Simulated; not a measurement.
# Ba_Ga (+1) in a 54-atom cell of GaN (F-43m), part 2 of 2

One charge state (+1) of a substitutional impurity in GaN (F-43m), run in a cell of 54 host atoms with 1 Ga taken out and 1 Ba put in.

Plane-wave PAW DFT, r2SCAN; relaxation and single points of a defect supercell at fixed charge in a uniform background.

So far: The starting structure; Geometry, r2SCAN.

## (3) Levels and charges at this geometry

Level of this step: plane-wave PAW DFT, r2SCAN; single point of a charged defect supercell on the structure relaxed with r2SCAN; PAW set soft_1.

This run also reports how far each state near the gap is spread, and the spin density at the nuclei.

File qp1_M2.point/input.yaml:

```yaml
crystal:
  checkpoint: "../qp1_M2.relax.run"
  host: checkpoint
total_charge: 1
basis:
  ecutwfc: 500
  xc_grid: 2
hamiltonian:
  xc: r2scan
  pseudopotentials: { kind: paw, paw: { folder: soft_1 } }
kpoints:
  mp_grid: { grid: [2, 2, 2], shift: [0.5, 0.5, 0.5] }
magnetization:
  spin_polarized: true
  initial_magnetization: 2
  spin_locking: { lock_magnetization: hard }
scf:
  occupations: { method: fixed }
  max_iter: 100
output:
  forces: true
  eigenvalues: true
  charged_corrections:
    epsilon: 6.0
    static_epsilon: 10.56
    defect_position: [0.333333, 0.666667, 0.666667]
  eigenstates: { localisation: true }
  populations: true
  efg: {}
checkpoint:
  read: "../qp1_M2.relax.run"
  write: "../qp1_M2.point.run"
  compress: false
  write_wavefunctions: false
  write_every: 100000
```

Launch:

```bash
$ dft run input.yaml --threads 4 --pin off --max-ram 15073MiB --backend cpu --events-out ev --progress --plain --runs-dir out
```

Numbers of over 12 decimals in the logs are rounded to 6 here.

Log:

```text
[...]
crystal.checkpoint: the structure is that of <dir>, a `relax` run, at its step 8: its result, under r2scan at a charge of 1 e; 54 atoms read, 0 with a starting moment; crystal.structure_sha256 for this input is
Ba: output.efg is read without spin–orbit coupling, which moves field gradients at and beside such atoms by some per cent and up to a factor of two; PAW files take it under magnetization.noncollinear and magnetization.spin_orbit
[...]
Crystal: 54 atoms, lattice volume = 614.353 Å³
Basis set: ecut = 500 eV, 15593 PW (Γ), exchange–correlation on 144×144×144 points (8 copies of the dense FFT grid, shifted against one another)
Bands: 296, of which v1, the nominal top of the filled ones, is band 241 counted from 1 (240 counted from 0)
Symmetry: 1 space group operations
[...]
k-points: 4 of 8 (time reversal used)
[...]
Stability of the state it starts from, as read at its close in the collinear treatment: not read, because the mixer in use, unlike msr1, does not test its closes by its own steps (another_mixer); its run was given moments
Starting moments: Σ|m| = 2 μB on 54 of 54 sites; this step starts from the density that it was given
[...]
SCF iter   1: F=—  HF=-114941.412948 eV  |F-HF|=—  |Δ(HF+E_count)|=         —  Δρ=7.56e-7 (↑7.24e-7 ↓7.56e-7)  dr2=8.44e-9  dr2_τ=7.26e-11  dr2_m=5.85e-11  M=2.000 μB ∫|m|=2.290 μB  β_m=1.20  ethr=5.54e-12  ⟨swp⟩=3.0  Hψ=5838  notcnv=0
[...]
SCF iter   2: F=-114941.412948 eV  HF=-114941.412948 eV  |F-HF|=6.46e-9  |Δ(HF+E_count)|=   6.17e-9  Δρ=5.81e-7 (↑5.68e-7 ↓5.81e-7)  dr2=5.23e-9  dr2_τ=3.95e-11  dr2_m=5.09e-12  M=2.000 μB ∫|m|=2.290 μB  ethr=1.75e-12  ⟨swp⟩=2.0  Hψ=4328  notcnv=0
SCF 1 converged in 2 iterations: F = -114941.412948 eV  dr2 = 5.23e-9
[...]
this state was not tested for a lower state beside it, because the mixer in use, unlike msr1, does not test its closes by its own steps (another_mixer; see scf.mixing.algorithm and scf.lower_state_search)
SCF converged after 2 iterations
Magnetization: 2.0000 μB (242.0000 up, 240.0000 down)
Absolute magnetization: 2.2915 μB (∫|ρ↑−ρ↓|, with the PAW one-centre terms)
[...]
Per-site moments (μB) at R_I (Å): [(4.129994482450032e-5, 0.802190), (0.000421947, 0.801897), (3.843161822183342e-5, 0.801883), [... 51 left out ...]
Free energy (F): -114941.412948 eV
[...]
Internal energy: -114941.412948 eV  (E = F + TS)
E sigma→0 (E₀):  -114941.412948 eV
Fermi energy:    10.329636 (↑ 10.005674, ↓ 10.329636) eV
[...]
--- Forces (eV/Å), atoms counted from 1 ---
  atom   1  Ga    -0.00144368    -0.00119447     0.00118522
  atom   2  N      0.00027458     0.00011163    -0.00073830
  [... 15 atoms left out ...]
  atom  18  N     -0.00147732     0.00119183     0.00985701
  [... 6 atoms left out ...]
  atom  25  Ga    -0.00044845     0.00607078    -0.00943440
  [... 3 atoms left out ...]
  atom  29  Ga    -0.00532719    -0.00179558    -0.00479003
  atom  30  N      0.00483184    -0.00942503     0.00817804
  atom  31  Ga     0.00304160     0.00309403    -0.00026406
  [... 2 atoms left out ...]
  atom  34  N      0.00547185     0.00170787    -0.00665182
  atom  35  Ba    -0.00593656     0.00416058    -0.00199157
  atom  36  N      0.00312554    -0.00572847    -0.00155881
  [... 10 atoms left out ...]
  atom  47  Ga    -0.00873652     0.00529045    -0.00209047
  [... 5 atoms left out ...]
  atom  53  Ga    -0.00119652     0.00395922     0.00732040
  [... 1 atom left out ...]
  max |Σ_I F_I| component: 4.04e-3 eV/Å
--- PAW observables at the nuclei: V_zz in 10²¹ V/m², potentials from the cell's mean, atoms counted from 1 ---
  [... 34 lines on atoms farther from the defect left out ...]
  atom  18  N  V_zz =    +1.790220   η = 0.1111   by run symmetry: allowed
            electrostatic potential = -518.415324 V   contact ρ = 1414.356439 e/Å³   contact ρ_s (e/Å³): all electrons +0.673048, valence +1.294483
  [... 12 lines on atoms farther from the defect left out ...]
  atom  25  Ga V_zz =    -3.017216   η = 0.9856   by run symmetry: allowed
[...]
atom  29  Ga V_zz =    +3.139137   η = 0.6666   by run symmetry: allowed
[...]
atom  30  N  V_zz =    -5.484959   η = 0.0104   by run symmetry: allowed
[...]
atom  31  Ga V_zz =    -3.549944   η = 0.3100   by run symmetry: allowed
[...]
atom  34  N  V_zz =    +1.874828   η = 0.1086   by run symmetry: allowed
[...]
atom  35  Ba V_zz =    -7.314359   η = 0.1646   by run symmetry: allowed
[...]
atom  36  N  V_zz =    -0.732911   η = 0.0177   by run symmetry: allowed
[...]
atom  47  Ga V_zz =    -3.002744   η = 0.9954   by run symmetry: allowed
[...]
atom  53  Ga V_zz =    -3.554495   η = 0.3069   by run symmetry: allowed
[...]
--- Charged-cell corrections in eV (Makov–Payne, q = +1.000 e, ε = 6.000 of the electrons, 10.560 with the ions) ---
[...]
E_corr1          = +0.407697  (monopole, q²α_M/2εL)
  F Makov-Payne    = n/a  (the rows are of the electrons' constant alone; dft place-levels tells what screens the charge)
[...]
--- Band table (eV; the first three rows and the last of 8) ---
[...]
[... further k-points left out ...]
--- Löwdin populations: 54 sites ---
  site symbol       q [e]    m [muB]
     0     Ga     12.1501     0.0001
     1      N      5.7957     0.0007
  [... 15 atoms left out ...]
    17      N      5.7925     0.5823
  [... 6 atoms left out ...]
    24     Ga     12.1901    -0.0023
  [... 3 atoms left out ...]
    28     Ga     12.1915    -0.0017
    29      N      5.9723     0.0666
    30     Ga     12.1965    -0.0150
  [... 2 atoms left out ...]
    33      N      5.7904     0.5877
    34     Ba      7.8006     0.0877
    35      N      5.8555     0.4190
  [... 10 atoms left out ...]
    46     Ga     12.1901    -0.0023
  [... 5 atoms left out ...]
    52     Ga     12.1964    -0.0150
  [... 1 atom left out ...]
  spilling = 0.002251 (of n_electrons = 482.000000)
```

Run time: 2 min. Hardware: 4 threads of Arm Neoverse V2, shared host; peak memory 4.8 GiB.

States next to the filling edge at the first k-point, on the run's own zero (eigenstates.tsv). The participation number counts the atoms that a state is spread over, of 54; bands count from 0.

```
spin  band  energy (eV)  occupation  participation  largest share on  share
down   234        9.234        1.00           31.0               N16   0.06
down   235        9.283        1.00           32.0               N12   0.05
down   236        9.486        1.00            8.0               N30   0.26
down   237        9.620        1.00           30.9               N18   0.06
down   238        9.681        1.00           33.4               N26   0.05
down   239       10.129        1.00            8.7               N30   0.27
down   240       10.501        0.00            5.0               N36   0.41
down   241       10.763        0.00            5.2               N34   0.30
down   242       12.717        0.00           51.9               N10   0.02
down   243       14.220        0.00           47.0              Ba35   0.05
down   244       14.414        0.00           46.8              Ba35   0.04
  up   236        9.160        1.00           30.0               N36   0.07
  up   237        9.351        1.00            8.3               N36   0.31
  up   238        9.359        1.00           20.6               N18   0.12
  up   239        9.556        1.00           27.2               N30   0.10
  up   240        9.693        1.00           34.3               N44   0.04
  up   241        9.898        1.00            5.6               N30   0.39
  up   242       12.667        0.00           51.9               N14   0.03
  up   243       14.171        0.00           45.9              Ba35   0.06
  up   244       14.382        0.00           45.2              Ba35   0.05
  up   245       14.447        0.00           45.3              Ga15   0.04
  up   246       14.480        0.00           48.2              Ga21   0.03
```

Under r2SCAN at the first k-point of a 2×2×2 shifted mesh, the highest filled state is spin down, spread over 9 of 54 atoms, and the lowest empty one, 0.37 eV above it, is spin down, spread over 5 of 54 atoms.

Valence electrons by atom (Löwdin), nearest atoms first, with the excess over far atoms of the same element, which can also hold differences between inequivalent host sites (the log counts sites from 0):

```
atom  distance from the centre (Å)  electrons  excess
Ba35                          0.22      7.801       -
 N30                          2.17      5.972   0.180
 N36                          2.38      5.855   0.063
 N18                          2.43      5.793   0.001
 N34                          2.44      5.790  -0.002
Ga25                          3.19     12.190   0.046
Ga47                          3.19     12.190   0.046
Ga29                          3.19     12.191   0.047
```

The largest moments in the atoms' spheres: N34 0.43, N18 0.43, N36 0.31, Ba35 0.09, N50 0.09, N54 0.08 μB.

Contact couplings A = (2/3) μ0 ge μB gN μN ρs / (2S h), for each element's most abundant magnetic isotope:

```
atom  isotope  distance from the centre (Å)  contact spin density (e/Å³)  A (MHz)
Ba35    137Ba                          0.22                         2.79    103.5
Ga51     69Ga                          3.28                       -0.475    -37.8
Ga13     69Ga                          3.27                       -0.473    -37.7
Ga33     69Ga                          3.28                       -0.439    -35.0
Ga17     69Ga                          3.28                       -0.437    -34.8
Ga21     69Ga                          3.30                       -0.415    -33.0
 Ga5     69Ga                          3.29                       -0.413    -32.9
Ga53     69Ga                          3.26                       -0.352    -28.1
Ga31     69Ga                          3.25                       -0.352    -28.0
Ga23     69Ga                          3.27                       -0.348    -27.7
```

From the caveats of place-levels on the r2SCAN run of this state at a 2×2×2 shifted mesh, each cut to its opening words:

- charge +1 (2 μB): its alignment with the host at atomic sites is doubtful: the mean over the far sites moves by +0.0815 eV from their farther parts to their nearer, more than [...]
- charge +1 (2 μB): flagged: stability check not made

## (4) What came out

| Property | Result |
| --- | --- |
| charge | +1 |
| total moment | 2.00 μB, locked in the input |
| energy gained in the first finished relaxation of this state as set up | 9.06 eV, from the randomly displaced start |
| largest displacement from the ideal sites | 0.49 Å |
| neighbours of Ba35 | N 2.36, N 2.36, N 2.36, N 2.39, Ga 3.11, Ga 3.11, Ga 3.12 Å |
| correction by place-levels, image charge and alignment (r2SCAN) | 0.57 eV |
| move of Ba35 off its site | 0.22 Å |
| highest filled state at the first k-point | spin down, spread over 9 of 54 atoms |
| lowest empty state at the first k-point | 0.37 eV above it, spin down, spread over 5 of 54 atoms |
| largest moment in an atom's sphere | 0.43 μB on N34; 1 other comes within a tenth of that |
| largest contact hyperfine coupling | 104 MHz (137Ba, Ba35) |

At charge +1 the cell relaxes by 9.06 eV from its start (a figure that depends in part on that start) in its first finished relaxation; after the last one (r2SCAN) atoms stand up to 0.49 Å from the ideal sites; at the first k-point the highest filled state is spread over 9 of 54 atoms and the lowest empty one lies 0.37 eV above it. place-levels (r2SCAN) holds charge +1 at 2 μB (lowest) and 0 μB (0.23 eV over the lowest), and puts (+1/0) at 0.44 eV above the valence top, with a gap of 2.17 eV. The energy fell by 9.064 eV from the randomly displaced start; against the sites as typed, N34 ends farthest off, by 0.49 Å, once the mean shift is taken out. Against a neutral run at the same places, place-levels reads the difference in charge as narrow (1.35 Å where it is widest against the cell, wide from 1.35 Å); the carrier so read can be that of either run. What this leaves open: r2SCAN makes the gap too small and tends to spread out bound carriers; spin–orbit coupling, which can matter with heavy atoms, is left out.

[Logs are printed without paths, hosts, clocks, repeated set-up lines and the standing remarks that a program may print on its own settings, such as how far it seeks lower states.]

[Hosts, paths, dates, database ids (printed as entryN), source tags and the programs' standing remarks are cut or masked in the printed files.]

[A defect's name tells the site on which it was built; relaxed atoms can leave that site.]

[For some hosts the program warned that the k-mesh of the response run may be too coarse for force constants and the static dielectric constant; such warnings are not shown here.]
